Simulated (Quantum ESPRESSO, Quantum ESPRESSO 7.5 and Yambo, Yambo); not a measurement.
**TePb (Fm-3m): a self-consistent loop beyond G0W0, cycle by cycle**

Aim: iterate the self-energy on TePb (Fm-3m) and follow the gap from cycle to cycle.

Program: Quantum ESPRESSO 7.5 and Yambo 5.3.0. Level of theory: PBE and many-body steps on it, plane waves. Results are calculated unless marked as measured.

**The experiments to reproduce.**

- Gap 0.19 eV: direct gap at L; earlier experiment (Expt. column of Table 1); 4 K; bulk crystal (literature value) (quoted in “Electronic band structure of epitaxial PbTe (111) thin films observed by angle-resolved photoemission spectroscopy”, 2017, arxiv:1704.07516).

- Gap 0.32 eV: direct gap at L; earlier experiment (Expt. column of Table 1); 300 K; bulk crystal (literature value) (quoted in “Electronic band structure of epitaxial PbTe (111) thin films observed by angle-resolved photoemission spectroscopy”, 2017, arxiv:1704.07516).

- Gap 0.37 eV: thermally activated gap from Seebeck maximum; Seebeck coefficient maximum; bulk crystal (Bridgman-grown p-type crystal, maximum near 450-500 K) (“Site-Specific Contributions to the Band Inversion in a Topological Crystalline Insulator”, 2015, arxiv:1506.06328).

Most raw output is cut from this account.

## Step 1: The starting structure

The structure is cubic, space group Fm-3m (No. 225). Conventional cell: a = 6.462 Å, b = 6.462 Å, c = 6.462 Å, α = 90.00°, β = 90.00°, γ = 90.00°. Nearest to Te lie 6 Pb at 3.23 Å. Pb has 6 Te at 3.23 Å nearest. Farther neighbours and most contacts between anions are not listed.

Coordinates:

```cif
data_structure
_symmetry_space_group_name_H-M 'P 1'
_symmetry_Int_Tables_number 1
_cell_length_a 4.5693
_cell_length_b 4.5693
_cell_length_c 4.5693
_cell_angle_alpha 60.000
_cell_angle_beta 60.000
_cell_angle_gamma 60.000
_cell_volume 67.46
loop_
_atom_site_label
_atom_site_type_symbol
_atom_site_fract_x
_atom_site_fract_y
_atom_site_fract_z
_atom_site_occupancy
Te1 Te 0.50000 0.50000 0.50000 1
Pb2 Pb 0.00000 0.00000 0.00000 1
```

The cell and positions come from the Crystallography Open Database and are kept as given unless a step says otherwise. Spin-orbit coupling is left out unless a step names it.

## Step 2: Empty states on the mesh, 4×4×4 mesh, 122 bands

This step: Quantum ESPRESSO 7.5; DFT, PBE, plane waves, norm-conserving pseudopotentials.

The sums over transitions need many empty states on a uniform mesh; this step solves for them.

The input, pw.in:

```
&control
  calculation = 'nscf'
  prefix = 'x'
  outdir = 'o'
  pseudo_dir = 'pseudo'
/
&system
  ibrav = 0
  nat = 2
  ntyp = 2
  ecutwfc = 88.0
  nbnd = 122
  force_symmorphic = .true.
/
&electrons
  conv_thr = 1e-9
  electron_maxstep = 80
  diago_full_acc = .true.
  diago_thr_init = 5e-6
/
ATOMIC_SPECIES
  Te 127.6 Te.upf
  Pb 207.2 Pb.upf
CELL_PARAMETERS angstrom
  -0.0000000000 3.2310000000 3.2310000000
  3.2310000000 0.0000000000 3.2310000000
  3.2310000000 3.2310000000 0.0000000000
ATOMIC_POSITIONS crystal
  Te 0.5000000000 0.5000000000 0.5000000000
  Pb 0.0000000000 0.0000000000 0.0000000000
K_POINTS automatic
  4 4 4 0 0 0
```

On the command line:

```console
> OMP_NUM_THREADS=1 mpirun -n 4 pw.x -nk 4 -in pw.in > pw.out
```

The job ended after 20 s (4 MPI ranks of Arm Neoverse V1, shared host; peak memory 0.5 GiB).

This step gave:

| Item | Value |
| --- | --- |
| gap | 0.7378 eV |
| k of the valence top | 0, 0, -0.5 |
| k of the conduction bottom | 0, 0, -0.5 |
| least direct gap | 0.7378 eV |
| k points computed | 8 |
| lowest point of the top converged band, above the valence top | 63.8425 eV |

On this mesh the gap is 0.738 eV.

The density comes from a self-consistent run that is not shown.

## Step 3: Conversion and set-up

This step: Yambo 5.3.0; conversion and set-up on PBE, plane waves, norm-conserving pseudopotentials.

The states are converted to the many-body program's format and the q mesh is built.

On the command line:

```console
> (cd o/x.save; p2y > p2y.log; mv SAVE ../..); yambo > setup.log
```

## Step 4: G0W0

Now the one-shot GW correction: screening in the RPA, then the self-energy of the levels asked for.

This step: G0W0 on PBE, plane waves, norm-conserving pseudopotentials.

The input, gw1.in:

```
HF_and_locXC
gw0
dyson
ppa
em1d
rim_cut
RandQpts= 1000000
RandGvec= 1 RL
EXXRLvcs= 88 Ry
VXCRLvcs= 352 Ry
Chimod= "HARTREE"
% BndsRnXp
 1 | 122 |
%
NGsBlkXp= 11 Ry
% LongDrXp
 1 | 1 | 1 |
%
% GbndRnge
 1 | 122 |
%
DysSolver= "n"
ExtendOut
PPAPntXp= 27.21138 eV
% QPkrange
 1 | 8 | 19 | 27 |
%
```

On the command line:

```console
> OMP_NUM_THREADS=1 mpirun -n 4 yambo -F gw1.in -J gw1 -C gw1 > gw1.log
```

This step gave:

```yaml
g0w0_gap_on_the_mesh: 0.8679 eV
starting_gap_on_the_mesh: 0.7378 eV
k_of_the_valence_top: 0, 0, -0.5
k_of_the_conduction_bottom: 0, 0, -0.5
least_direct_g0w0_gap_on_the_computed_points: 0.8679 eV
z_at_the_valence_top: 0.7980
z_at_the_conduction_bottom: 0.8069
```

The gap on the mesh goes from 0.74 eV to 0.87 eV, a correction of +0.13 eV.

## Step 5: evGW0, cycle 1

This step: evGW0 on PBE, plane waves, norm-conserving pseudopotentials.

gw2.in, as its differences from gw1.in of step 4:

```diff
@@ -27 +27,2 @@
 %
+GfnQPdb= "E < ./gw1/ndb.QP"
```

On the command line:

```console
> OMP_NUM_THREADS=1 mpirun -n 4 yambo -F gw2.in -J gw2,gw1_W -C gw2 > gw2.log
```

Numbers from this step:

| Item | Value |
| --- | --- |
| quasiparticle gap on the mesh | 0.8863 eV |
| gap of the density functional on the mesh | 0.7378 eV |
| k of the valence top | 0, 0, -0.5 |
| k of the conduction bottom | 0, 0, -0.5 |
| least direct quasiparticle gap on the computed points | 0.8863 eV |
| Z at the valence top | 0.8002 |
| Z at the conduction bottom | 0.8098 |

Against G0W0 in Yambo (4×4×4 mesh, 122 bands, screening to 149.7 eV, Godby-Needs plasmon pole), the gap moves by +0.018 eV.

The program's own table gives 0.911 eV, which is too large where the input levels are shifted: this version takes Σc at the unshifted level E₀, yet steps from the shifted one. The value above is the Newton step from E₀, E₀ + Z(Σc + Σx − Vxc), rebuilt from the printed columns.

## Step 6: evGW0, cycle 2

The corrected levels of the last cycle go back in.

gw3.in, as its differences from gw2.in of step 5:

```diff
@@ -27,2 +27,2 @@
 %
-GfnQPdb= "E < ./gw1/ndb.QP"
+GfnQPdb= "E < ./gw2_fix/ndb.QP"
```

On the command line:

```console
> OMP_NUM_THREADS=1 mpirun -n 4 yambo -F gw3.in -J gw3,gw1_W -C gw3 > gw3.log
```

This step gave:

| Quantity | Value |
| --- | --- |
| quasiparticle gap on the mesh | 0.8886 eV |
| gap of the density functional on the mesh | 0.7378 eV |
| k of the valence top | 0, 0, -0.5 |
| k of the conduction bottom | 0, 0, -0.5 |
| least direct quasiparticle gap on the computed points | 0.8886 eV |

Against the cycle before, the gap moves by +0.002 eV.

The program's own table gives 0.917 eV, which is too large where the input levels are shifted: this version takes Σc at the unshifted level E₀, yet steps from the shifted one. The value above is the Newton step from E₀, E₀ + Z(Σc + Σx − Vxc), rebuilt from the printed columns.

## Step 7: evGW, cycle 1

This step: evGW on PBE, plane waves, norm-conserving pseudopotentials.

gw4.in, as its differences from gw3.in of step 6:

```diff
@@ -27,2 +27,3 @@
 %
-GfnQPdb= "E < ./gw2_fix/ndb.QP"
+GfnQPdb= "E < ./gw1/ndb.QP"
+XfnQPdb= "E < ./gw1/ndb.QP"
```

On the command line:

```console
> OMP_NUM_THREADS=1 mpirun -n 4 yambo -F gw4.in -J gw4 -C gw4 > gw4.log
```

This step gave:

```
quasiparticle gap on the mesh                         : 0.9195 eV
gap of the density functional on the mesh             : 0.7378 eV
k of the valence top                                  : 0, 0, -0.5
k of the conduction bottom                            : 0, 0, -0.5
least direct quasiparticle gap on the computed points : 0.9195 eV
```

Against G0W0 in Yambo (4×4×4 mesh, 122 bands, screening to 149.7 eV, Godby-Needs plasmon pole), the gap moves by +0.052 eV.

The program's own table gives 0.943 eV, which is too large where the input levels are shifted: this version takes Σc at the unshifted level E₀, yet steps from the shifted one. The value above is the Newton step from E₀, E₀ + Z(Σc + Σx − Vxc), rebuilt from the printed columns.

## Step 8: evGW, cycle 2

gw5.in, as its differences from gw4.in of step 7:

```diff
@@ -27,3 +27,3 @@
 %
-GfnQPdb= "E < ./gw1/ndb.QP"
-XfnQPdb= "E < ./gw1/ndb.QP"
+GfnQPdb= "E < ./gw4_fix/ndb.QP"
+XfnQPdb= "E < ./gw4_fix/ndb.QP"
```

On the command line:

```console
> OMP_NUM_THREADS=1 mpirun -n 4 yambo -F gw5.in -J gw5 -C gw5 > gw5.log
```

This step gave:

| Property | Result |
| --- | --- |
| quasiparticle gap on the mesh | 0.9324 eV |
| gap of the density functional on the mesh | 0.7378 eV |
| k of the valence top | 0, 0, -0.5 |
| k of the conduction bottom | 0, 0, -0.5 |
| least direct quasiparticle gap on the computed points | 0.9324 eV |

Against the cycle before, the gap moves by +0.013 eV.

The program's own table gives 0.966 eV, which is too large where the input levels are shifted: this version takes Σc at the unshifted level E₀, yet steps from the shifted one. The value above is the Newton step from E₀, E₀ + Z(Σc + Σx − Vxc), rebuilt from the printed columns.

## Step 9: evGW, cycle 3

gw6.in, as its differences from gw5.in of step 8:

```diff
@@ -27,3 +27,3 @@
 %
-GfnQPdb= "E < ./gw4_fix/ndb.QP"
-XfnQPdb= "E < ./gw4_fix/ndb.QP"
+GfnQPdb= "E < ./gw5_fix/ndb.QP"
+XfnQPdb= "E < ./gw5_fix/ndb.QP"
```

On the command line:

```console
> OMP_NUM_THREADS=1 mpirun -n 4 yambo -F gw6.in -J gw6 -C gw6 > gw6.log
```

Numbers from this step:

```
quasiparticle gap on the mesh                         : 0.9358 eV
gap of the density functional on the mesh             : 0.7378 eV
k of the valence top                                  : 0, 0, -0.5
k of the conduction bottom                            : 0, 0, -0.5
least direct quasiparticle gap on the computed points : 0.9358 eV
```

Against the cycle before, the gap moves by +0.003 eV.

The program's own table gives 0.971 eV, which is too large where the input levels are shifted: this version takes Σc at the unshifted level E₀, yet steps from the shifted one. The value above is the Newton step from E₀, E₀ + Z(Σc + Σx − Vxc), rebuilt from the printed columns.

## Step 10: Side by side

| run | mesh | bands | screening cutoff (eV) | DFT gap (eV) | gap on the mesh (eV) | direct (eV) |
| --- | --- | --- | --- | --- | --- | --- |
| G0W0 | 4×4×4 | 122 | 149.7 | 0.738 | 0.868 | 0.868 |
| evGW0, cycle 1 | 4×4×4 | 122 | 149.7 | 0.738 | 0.886 | 0.886 |
| evGW0, cycle 2 | 4×4×4 | 122 | 149.7 | 0.738 | 0.889 | 0.889 |
| evGW, cycle 1 | 4×4×4 | 122 | 149.7 | 0.738 | 0.919 | 0.919 |
| evGW, cycle 2 | 4×4×4 | 122 | 149.7 | 0.738 | 0.932 | 0.932 |
| evGW, cycle 3 | 4×4×4 | 122 | 149.7 | 0.738 | 0.936 | 0.936 |

## Step 11: Summary of results

```yaml
g0w0: 0.868 eV
evgw0_cycle_1: 0.886 eV
evgw0_cycle_2: 0.889 eV
evgw_cycle_1: 0.919 eV
evgw_cycle_2: 0.932 eV
evgw_cycle_3: 0.936 eV
known_limits: not at the basis limit; model gap, bands may invert with spin-orbit coupling; no spin-orbit coupling; coarse k mesh
```

evGW0 ends at 0.89 eV, +0.02 eV from G0W0, after 2 cycles; the last moved the gap by 0.002 eV. evGW ends at 0.94 eV, +0.07 eV from G0W0, after 3 cycles; the last moved the gap by 0.003 eV. Against experiment, by evGW, cycle 3: the direct gap of 0.94 eV lies +0.75 eV from the measured 0.19 eV (direct, 4 K, quoted 2017); the direct gap of 0.94 eV lies +0.62 eV from the measured 0.32 eV (direct, 300 K, quoted 2017); the gap of 0.94 eV lies +0.57 eV from the measured 0.37 eV (transport, 2015). An exciton line or allowed optical edge lies below the quasiparticle gap by the binding energy; a forbidden edge can push the onset above it. These are gaps on the mesh, at modest bands and cutoff. The calculation has static nuclei and no excitons; a measured gap holds zero-point and thermal motion, which in such lone-pair compounds can raise it as well as lower it. With atoms this heavy the missing spin-orbit coupling can matter too. Bands and cutoff are finite, so the gap is not at the basis limit. The miss can reach some tenths of an eV and take either sign; the mesh is an error of its own. The 4×4×4 mesh is coarse for this cell, which bears on the long-range parts of exchange and screening. Where an edge is built on 6p states of lead, bismuth or thallium, scalar-relativistic gaps usually stand too wide, by a few tenths to over one eV. With atoms this heavy and so narrow a gap, spin-orbit coupling can invert the bands. These scalar-relativistic gaps are then model values, not to be set against experiment, and a spin-orbit change taken from DFT can't simply be added.

[Paths, hosts, dates, memory and timing lines, banners, echoed tables and standing remarks are left out of the program output.]

[Logs are printed without paths, hosts, clocks, repeated set-up lines and the standing remarks that a program may print on its own settings, such as how far it seeks lower states.]

[Runs of the session that timed out or met a known fault of the program may be left out.]

[Hosts, paths, dates, database ids (printed as entryN), source tags and the programs' standing remarks are cut or masked in the printed files.]
